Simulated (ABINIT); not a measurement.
# TlBr (Pm-3m): G0W0 with ABINIT, start to end, part 2 of 3

Wanted: ground state, empty states, screening and self-energy for TlBr (Pm-3m).

ABINIT 10.8.3; PBE and many-body steps on it, plane waves. Known limits of the many-body steps: not at the basis limit; no spin-orbit coupling; coarse k mesh.

So far. Step 2 (Ground state): The gap is direct, at (0.500, 0.000, 0.000).

## 3. Bands along the symmetry lines

Level of this step: DFT, PBE, plane waves, norm-conserving pseudopotentials (ABINIT).

The cheap functional maps the bands first; the places of the edges decide which points the dearer methods must see.

run.abi

```
acell 3*1.0 Angstrom
rprim 
  3.980000000000 0.000000000000 0.000000000000
  0.000000000000 3.980000000000 0.000000000000
  0.000000000000 0.000000000000 3.980000000000
ntypat 2
znucl 81 35
natom 2
typat 1 2
xred 
  0.000000000000 0.000000000000 0.000000000000
  0.500000000000 0.500000000000 0.500000000000
pp_dirpath "pseudos"
pseudos "Tl.upf, Br.upf"
ecut 34
iscf -2
irdden 1
kptopt 0
nkpt 50
kpt 
  0.00000000 0.00000000 0.00000000
  0.00000000 0.06250000 0.00000000
  0.00000000 0.12500000 0.00000000
  0.00000000 0.18750000 0.00000000
  0.00000000 0.25000000 0.00000000
  0.00000000 0.31250000 0.00000000
  0.00000000 0.37500000 0.00000000
  0.00000000 0.43750000 0.00000000
  0.00000000 0.50000000 0.00000000
  0.06250000 0.50000000 0.00000000
  0.12500000 0.50000000 0.00000000
  0.18750000 0.50000000 0.00000000
  0.25000000 0.50000000 0.00000000
  0.31250000 0.50000000 0.00000000
  0.37500000 0.50000000 0.00000000
  0.43750000 0.50000000 0.00000000
  0.50000000 0.50000000 0.00000000
  0.43750000 0.43750000 0.00000000
  0.37500000 0.37500000 0.00000000
  0.31250000 0.31250000 0.00000000
  0.25000000 0.25000000 0.00000000
  0.18750000 0.18750000 0.00000000
  0.12500000 0.12500000 0.00000000
  0.06250000 0.06250000 0.00000000
  0.00000000 0.00000000 0.00000000
  0.06250000 0.06250000 0.06250000
  0.12500000 0.12500000 0.12500000
  0.18750000 0.18750000 0.18750000
  0.25000000 0.25000000 0.25000000
  0.31250000 0.31250000 0.31250000
  0.37500000 0.37500000 0.37500000
  0.43750000 0.43750000 0.43750000
  0.50000000 0.50000000 0.50000000
  0.43750000 0.50000000 0.43750000
  0.37500000 0.50000000 0.37500000
  0.31250000 0.50000000 0.31250000
  0.25000000 0.50000000 0.25000000
  0.18750000 0.50000000 0.18750000
  0.12500000 0.50000000 0.12500000
  0.06250000 0.50000000 0.06250000
  0.00000000 0.50000000 0.00000000
  0.50000000 0.50000000 0.50000000
  0.50000000 0.50000000 0.43750000
  0.50000000 0.50000000 0.37500000
  0.50000000 0.50000000 0.31250000
  0.50000000 0.50000000 0.25000000
  0.50000000 0.50000000 0.18750000
  0.50000000 0.50000000 0.12500000
  0.50000000 0.50000000 0.06250000
  0.50000000 0.50000000 0.00000000
istwfk *1
nband 26
nbdbuf 2
tolwfr 1e-08
nstep 40
prtwf 0
prtvol 0
indata_prefix "in"
outdata_prefix "out"
tmpdata_prefix "tmp"
```

Run with:

```
> OMP_NUM_THREADS=1 mpirun -n 8 abinit run.abi > log
```

Numbers of over 12 decimals in the logs are rounded to 6 here.

Output:

```text
.Version 10.8.3 of ABINIT. v10.8.2 released Aug 2026.

 Symmetries : space group Pm -3 m (#221); Bravais cP (primitive cubic)
[... echo of the input left out ...]
== DATASET  1 ==================================================================
-   mpi_nproc: 8, omp_nthreads: 1 (-1 if OMP is not activated)

--- !DatasetInfo
iteration_state: {dtset: 1, }
dimensions: {natom: 2, nkpt: 50, mband: 26, nsppol: 1, nspinor: 1, nspden: 1, mpw: 4068, }
cutoff_energies: {ecut:  34.0, pawecutdg:  -1.0, }
electrons: {nelect:   3.80000000E+01, charge:   0.00000000E+00, occopt:   1.00000000E+00, tsmear:   1.00000000E-02, }

 Real(R)+Recip(G) space primitive vectors, cartesian coordinates (Bohr,Bohr^-1):
 R(1)=  7.5211100  0.0000000  0.0000000  G(1)=  0.1329591  0.0000000  0.0000000
 R(2)=  0.0000000  7.5211100  0.0000000  G(2)=  0.0000000  0.1329591  0.0000000
 R(3)=  0.0000000  0.0000000  7.5211100  G(3)=  0.0000000  0.0000000  0.1329591
 Unit cell volume ucvol=  4.2544735E+02 bohr^3
 Angles (23,13,12)=  9.00000000E+01  9.00000000E+01  9.00000000E+01 degrees

 getcut: wavevector=  0.0000  0.0000  0.0000  ngfft=  40  40  40
         ecut(hartree)=     34.000   => boxcut(ratio)=   2.02616

--- Pseudopotential description ------------------------------------------------
- Tl Generated using ONCVPSP code by D. R. Hamann
- 81.00000  21.00000  220201                  znucl, zion, pspdat
12 -101130 3 -1 2026                          pspcod,pspxc,lmax,lloc,mmax
     nproj     2     2     2     1
  pspatm : epsatm=   25.91746799
         --- l  ekb(1:nproj) -->
             0   15.652818    1.765788
             1    7.550351    1.235040
             2    3.870454    0.539641
             3    7.670230
 pspatm: atomic psp has been read  and splines computed

- Br Generated using ONCVPSP code by D. R. Hamann
- 35.00000  17.00000  171031                  znucl, zion, pspdat
12 -101130 2 -1 1098                          pspcod,pspxc,lmax,lloc,mmax
     nproj     2     2     2     0
  pspatm : epsatm=   32.00824270
         --- l  ekb(1:nproj) -->
[...]
pspatm: atomic psp has been read  and splines computed

--------------------------------------------------------------------------------

================================================================================
 prteigrs : about to open file out_EIG
 Non-SCF case, kpt    1 (  0.00000  0.00000  0.00000), residuals and eigenvalues=
  5.05E-09  2.85E-09  3.17E-09  7.59E-09  2.13E-09  4.49E-09  7.16E-09  1.18E-09
  4.45E-09  5.03E-09  1.44E-09  5.18E-09  4.48E-09  7.27E-09  4.97E-09  3.92E-09
  2.69E-09  4.78E-09  9.86E-09  4.32E-09  8.67E-09  3.03E-09  7.12E-09  6.64E-09
  1.83E-06  5.19E-07
 -4.4699E+00 -2.4528E+00 -2.4528E+00 -2.4528E+00 -2.0452E+00 -2.0452E+00
 -2.0452E+00 -2.0452E+00 -2.0452E+00 -3.6422E-01 -2.3094E-01 -2.3094E-01
 -2.2448E-01 -2.2448E-01 -2.2448E-01 -3.0160E-02  9.2786E-02  9.2786E-02
[...]
5.5074E-01  6.3585E-01
 Non-SCF case, kpt    2 (  0.00000  0.06250  0.00000), residuals and eigenvalues=
[...]
Non-SCF case, kpt    3 (  0.00000  0.12500  0.00000), residuals and eigenvalues=
[...]
Non-SCF case, kpt   49 (  0.50000  0.50000  0.06250), residuals and eigenvalues=
[...]
Non-SCF case, kpt   50 (  0.50000  0.50000  0.00000), residuals and eigenvalues=
[...]
-2.2607E-01 -2.2462E-01 -2.2258E-01  2.9607E-03  3.3068E-02  3.3068E-02
  1.1421E-01  3.1966E-01  3.1966E-01  4.1216E-01  4.2356E-01  5.2094E-01
[...]
--- !ResultsGS
iteration_state: {dtset: 1, }
comment   : Summary of ground state results
lattice_vectors:
- [  7.5211100,   0.0000000,   0.0000000, ]
- [  0.0000000,   7.5211100,   0.0000000, ]
- [  0.0000000,   0.0000000,   7.5211100, ]
lattice_lengths: [   7.52111,    7.52111,    7.52111, ]
lattice_angles: [ 90.000,  90.000,  90.000, ] # degrees, (23, 13, 12)
lattice_volume:   4.2544735E+02
convergence: {deltae:  0.000E+00, res2:  0.000E+00, residm:  9.991E-09, diffor:  0.000E+00, }
etotal    :  -3.26493467E+02
entropy   :   0.00000000E+00
fermie    :   1.40602578E-01
cartesian_stress_tensor: null
pressure_GPa: null
xred      :
- [  0.0000E+00,   0.0000E+00,   0.0000E+00, Tl]
- [  5.0000E-01,   5.0000E-01,   5.0000E-01, Br]
cartesian_forces: null
force_length_stats: {min: null, max: null, mean: null, }

 Integrated electronic density in atomic spheres:
 ------------------------------------------------
 Atom  Sphere_radius  Integrated_density
[...]
================================================================================

 ----iterations are completed or convergence reached----

 Mean square residual over all n,k,spin=   52.140E-10; max=  99.907E-10
 reduced coordinates (array xred) for    2 atoms
       0.000000000000      0.000000000000      0.000000000000
       0.500000000000      0.500000000000      0.500000000000

 cartesian coordinates (angstrom) at end:
    1      0.000000     0.000000     0.000000
    2      1.990000     1.990000     1.990000
 length scales=  1.889726125908  1.889726125908  1.889726125908 bohr
              =  1.000000000000  1.000000000000  1.000000000000 angstroms
 prteigrs : about to open file out_EIG
 Eigenvalues (hartree) for nkpt=  50  k points:
 kpt#   1, nband= 26, wtk=  1.00000, kpt=  0.0000  0.0000  0.0000 (reduced coord)
[...]
kpt#   2, nband= 26, wtk=  1.00000, kpt=  0.0000  0.0625  0.0000 (reduced coord)
[...]
kpt#   3, nband= 26, wtk=  1.00000, kpt=  0.0000  0.1250  0.0000 (reduced coord)
[...]
kpt#  49, nband= 26, wtk=  1.00000, kpt=  0.5000  0.5000  0.0625 (reduced coord)
[...]
0.53178    0.54035
 kpt#  50, nband= 26, wtk=  1.00000, kpt=  0.5000  0.5000  0.0000 (reduced coord)
[...]
-2.04516   -0.35139   -0.22828   -0.22607   -0.22607   -0.22462   -0.22258    0.00296
   0.03307    0.03307    0.11421    0.31966    0.31966    0.41216    0.42356    0.52094
   0.52729    0.52729

== END DATASET(S) ==============================================================
================================================================================

 -outvars: echo values of variables after computation  --------
            nband          26
             nkpt          50
          spgroup         221
 [... the other variables as echoed above ...]

 Calculation completed.
```

Wall time 12 s (8 MPI ranks of AMD EPYC 7B13 (Zen 3), shared host); peak memory 0.62 GiB; 98 s of CPU time.

This step gave:

```yaml
gap: 1.863 eV
k_of_the_valence_top: 0, 0.5, 0
k_of_the_conduction_bottom: 0, 0.5, 0
least_direct_gap: 1.863 eV
```

The gap is 1.863 eV, as in the run before at this level.

The electronic bands at the labelled points (eV, zero at the top of the highest filled band):

```tsv
point	band 16	band 17	band 18	band 19	band 20	band 21	band 22	band 23
Γ	-4.65	-1.30	-1.30	-1.30	7.02	7.02	7.23	7.23
halfway	-5.10	-1.07	-1.07	-0.92	4.08	6.49	6.49	7.40
X	-5.53	-0.80	-0.80	0.00	1.86	5.77	5.77	8.02
halfway	-4.99	-2.10	-1.12	-0.76	3.40	5.11	6.39	8.68
M	-3.75	-2.93	-2.93	-0.72	4.87	4.87	7.39	7.70
halfway	-4.98	-2.18	-0.92	-0.37	3.63	5.45	6.50	8.65
Γ	-4.65	-1.30	-1.30	-1.30	7.02	7.02	7.23	7.23
halfway	-4.73	-1.84	-1.84	-0.57	4.45	4.45	4.91	9.99
R	-2.75	-1.92	-1.92	-1.92	2.15	2.15	2.15	12.81
halfway	-4.47	-2.07	-1.43	-1.39	3.49	3.64	5.83	9.76
X	-5.53	-0.80	-0.80	0.00	1.86	5.77	5.77	8.02
jump to R	-2.75	-1.92	-1.92	-1.92	2.15	2.15	2.15	12.81
halfway	-3.34	-2.49	-2.49	-1.38	3.42	3.42	4.13	9.71
M	-3.75	-2.93	-2.93	-0.72	4.87	4.87	7.39	7.70
```

The electronic bands as a text plot (rows in eV, shown from -8.0 to 7.2 only):

```
    6.9 |+++         +  +++   +++++                             +
    6.3 |+  +++    ++      +++ +++ +++               ++++      +
    5.6 | +    ++++         ++++                    +   ++
    5.0 |  +       +++++++++         ++++++           ++      + +
    4.4 |   +        +  ++    +         ++        ++ +       + +
    3.7 |                 ++++            +++    +  +         +
    3.1 |    +     ++                      ++    +++ +++    ++
    2.5 |     +   +                          +  ++      + ++
    1.8 |      +++                            ++         +
    1.2 |
    0.6 |
   -0.1 |      ****         **        **                **
   -0.7 |   ********************     *  **           *****     **
   -1.3 |****     * *     *   ********    *       ******    ***
   -2.0 |          ***      ***       ****************    **
   -2.6 |            ** ****                  ***         * *****
   -3.2 |              *                     *   *         ****
   -3.9 |             ****                 **     **           **
   -4.5 |**          *    *     *****   ***         *
   -5.1 |  ****   ***      *****     ***             ***
   -5.8 |      ***                                      **
   -6.4 |
   -7.0 |
   -7.7 |
         Γ      X      M          Γ            R        X|R     M
```

## 4. Empty states on the mesh, 4×4×4 mesh, 274 bands

The sums over transitions need many empty states on a uniform mesh; this step solves for them.

run.abi

```
acell 3*1.0 Angstrom
rprim 
  3.980000000000 0.000000000000 0.000000000000
  0.000000000000 3.980000000000 0.000000000000
  0.000000000000 0.000000000000 3.980000000000
ntypat 2
znucl 81 35
natom 2
typat 1 2
xred 
  0.000000000000 0.000000000000 0.000000000000
  0.500000000000 0.500000000000 0.500000000000
pp_dirpath "pseudos"
pseudos "Tl.upf, Br.upf"
ecut 34
ngkpt 4 4 4
nshiftk 1
shiftk 0 0 0
kptopt 1
chksymbreak 0
irdden 1
istwfk *1
nband 274
prtvol 0
optdriver 6
gwr_task "HDIAGO"
paral_kgb 0
occopt 1
indata_prefix "in"
outdata_prefix "out"
tmpdata_prefix "tmp"
```

Output:

```text
[banner, memory and clock lines left out]
.Version 10.8.3 of ABINIT. v10.8.2 released Aug 2026.

 Symmetries : space group Pm -3 m (#221); Bravais cP (primitive cubic)
[... echo of the input left out ...]
== DATASET  1 ==================================================================
-   mpi_nproc: 8, omp_nthreads: 1 (-1 if OMP is not activated)

--- !DatasetInfo
iteration_state: {dtset: 1, }
dimensions: {natom: 2, nkpt: 10, mband: 274, nsppol: 1, nspinor: 1, nspden: 1, mpw: 4068, }
cutoff_energies: {ecut:  34.0, pawecutdg:  -1.0, }
electrons: {nelect:   3.80000000E+01, charge:   0.00000000E+00, occopt:   1.00000000E+00, tsmear:   1.00000000E-02, }

.Using double precision arithmetic; gwpc =  8

- Reading GS density from: in_DEN

--- Pseudopotential description ------------------------------------------------
- Tl Generated using ONCVPSP code by D. R. Hamann
- 81.00000  21.00000  220201                  znucl, zion, pspdat
12 -101130 3 -1 2026                          pspcod,pspxc,lmax,lloc,mmax
     nproj     2     2     2     1
  pspatm : epsatm=   25.91746799
         --- l  ekb(1:nproj) -->
             0   15.652818    1.765788
             1    7.550351    1.235040
             2    3.870454    0.539641
             3    7.670230
 pspatm: atomic psp has been read  and splines computed

- Br Generated using ONCVPSP code by D. R. Hamann
- 35.00000  17.00000  171031                  znucl, zion, pspdat
12 -101130 2 -1 1098                          pspcod,pspxc,lmax,lloc,mmax
     nproj     2     2     2     0
  pspatm : epsatm=   32.00824270
         --- l  ekb(1:nproj) -->
             0    8.479780    0.885943
             1    5.489786    0.992404
             2   -9.090900   -4.055053
 pspatm: atomic psp has been read  and splines computed

   2.20117701E+03                                ecore*ucvol(ha*bohr**3)

 Total charge density [el/Bohr^3]
)     Maximum=    2.4070E+00  at reduced coord.    0.5250    0.5500    0.5750
)     Minimum=    7.9497E-04  at reduced coord.    0.5000    0.5000    0.5000
   Integrated=    3.8000E+01

 === KS gaps after direct diagonalization ===
 Direct band gap semiconductor
 Fundamental gap:     1.862 (eV)
   VBM:     3.826 (eV) at k: [ 5.0000E-01,  0.0000E+00,  0.0000E+00]
   CBM:     5.688 (eV) at k: [ 5.0000E-01,  0.0000E+00,  0.0000E+00]
 Direct gap:         1.862 (eV) at k: [ 5.0000E-01,  0.0000E+00,  0.0000E+00]

== END DATASET(S) ==============================================================

 -outvars: echo values of variables after computation  --------
           etotal      0.0000000000E+00
            nband         274
             nkpt          10
          spgroup         221
 [... the other variables as echoed above ...]

 Calculation completed.
```

Elapsed: 66 s, on 8 MPI ranks; peak memory 7.5 GiB; 8.8 min of CPU time.

Numbers from this step:

```yaml
gap: 1.862 eV
k_of_the_valence_top: 0.5, 0, 0
k_of_the_conduction_bottom: 0.5, 0, 0
least_direct_gap: 1.862 eV
k_points_computed: 10
lowest_point_of_the_top_converged_band_above_the_valence_top: 133.6369 eV
```

On this mesh the gap is 1.862 eV.

## 5. Screening, 4×4×4 mesh, 266 bands, screening to 209.5 eV

The RPA dielectric matrix is built and inverted for each q.

This step: RPA screening on PBE, plane waves, norm-conserving pseudopotentials.

Edit run.abi of step 4 so:

```diff
@@ -20,10 +20,11 @@
 chksymbreak 0
-irdden 1
 istwfk *1
-nband 274
-prtvol 0
-optdriver 6
-gwr_task "HDIAGO"
-paral_kgb 0
 occopt 1
+irdwfk 1
+optdriver 3
+nband 266
+ecuteps 7.7
+inclvkb 2
+awtr 1
+symchi 1
 indata_prefix "in"
```

Output:

```text
.Version 10.8.3 of ABINIT. v10.8.2 released Aug 2026.

 Symmetries : space group Pm -3 m (#221); Bravais cP (primitive cubic)
[... echo of the input left out ...]
== DATASET  1 ==================================================================
-   mpi_nproc: 8, omp_nthreads: 1 (-1 if OMP is not activated)

--- !DatasetInfo
iteration_state: {dtset: 1, }
dimensions: {natom: 2, nkpt: 10, mband: 266, nsppol: 1, nspinor: 1, nspden: 1, mpw: 4068, }
cutoff_energies: {ecut:  34.0, pawecutdg:  -1.0, }
electrons: {nelect:   3.80000000E+01, charge:   0.00000000E+00, occopt:   1.00000000E+00, tsmear:   1.00000000E-02, }

 SCREENING: Calculation of the susceptibility and dielectric matrices

 Based on a program developped by R.W. Godby, V. Olevano, G. Onida, and L. Reining.
 Incorporated in ABINIT by V. Olevano, G.-M. Rignanese, and M. Torrent.
.Using double precision arithmetic ; gwpc =  8

[... cell and pseudopotentials left out ...]
--------------------------------------------------------------------------------

 ==== K-mesh for the wavefunctions ====
 Number of points in the irreducible wedge :    10
[... list of points left out ...]
 Together with 48 symmetry operations and time-reversal symmetry
 yields    64 points in the full Brillouin Zone.

 ==== Q-mesh for the screening function ====
 Number of points in the irreducible wedge :    10
[... list of points left out ...]
 Together with 48 symmetry operations and time-reversal symmetry
 yields    64 points in the full Brillouin Zone.

 setmesh: FFT mesh size selected  =    30x   30x   30
          total number of points  =        27000

 vcoul_init : cutoff-mode = AUXILIARY_FUNCTION
 q-points for optical limit:   1
     1)      0.000010    0.000020    0.000030

- screening: taking advantage of time-reversal symmetry
- Maximum band index for partially occupied states nbvw = 19
- Remaining bands to be divided among processors   nbcw = 247
- Number of bands treated by each node ~30

 Number of electrons calculated from density =   38.0000; Expected =   38.0000
 average of density, n =  0.089318
 r_s =    1.3878
 omega_plasma =   28.8287 [eV]

 calculating chi0 at frequencies [eV] :
  1    0.000000E+00    0.000000E+00
  2    0.000000E+00    2.882866E+01

--------------------------------------------------------------------------------
  q-point number  1        q = ( 0.000000, 0.000000, 0.000000) [r.l.u.]
--------------------------------------------------------------------------------
[... chi0 elements left out ...]
 For q-point:  0.000010 0.000020 0.000030
  dielectric constant =   6.5255
  dielectric constant without local fields =   7.5510

  Average fulfillment of the sum rule on Im[epsilon] for q-point    1 :     90.25  [%]
[... wings left out ...]
  q-point number  2        q = ( 0.250000, 0.000000, 0.000000) [r.l.u.]
--------------------------------------------------------------------------------
[... chi0 elements left out ...]
  Average fulfillment of the sum rule on Im[epsilon] for q-point    2 :    101.80  [%]

 [... 8 further q-points ...]
```

The job ended after 1.9 min (8 MPI ranks; peak memory 2.9 GiB; 15 min of CPU time).

This step gave:

```yaml
eps_infinity_with_local_fields_on_this_mesh_along_the_program_s_q_direction: 6.526
the_same_without_local_fields: 7.551
plasma_frequency: 28.83 eV
plane_waves_in_the_screening_matrix: 461
```

Local fields lower ε∞ by 14 %. On a Γ-centred mesh this coarse the value itself is usually too large, while a short band sum pulls it down.

(Part 2 of 3 ends here.)

[Paths, hosts, dates, memory and timing lines, banners, echoed tables and standing remarks are left out of the program output.]

[Logs are printed without paths, hosts, clocks, repeated set-up lines and the standing remarks that a program may print on its own settings, such as how far it seeks lower states.]

[Runs of the session that timed out or met a known fault of the program may be left out.]

[Hosts, paths, dates, database ids (printed as entryN), source tags and the programs' standing remarks are cut or masked in the printed files.]

[G0W0 gaps are taken among the corrected bands and points alone; a level outside them can change the order at an edge.]

[Where the unnamed code stands beside ABINIT at settings called matched, ABINIT's density can come from a denser mesh and the files from another edition; pairs whose starting gaps differed by over 0.03 eV were left out, so agreement reads better than it is.]
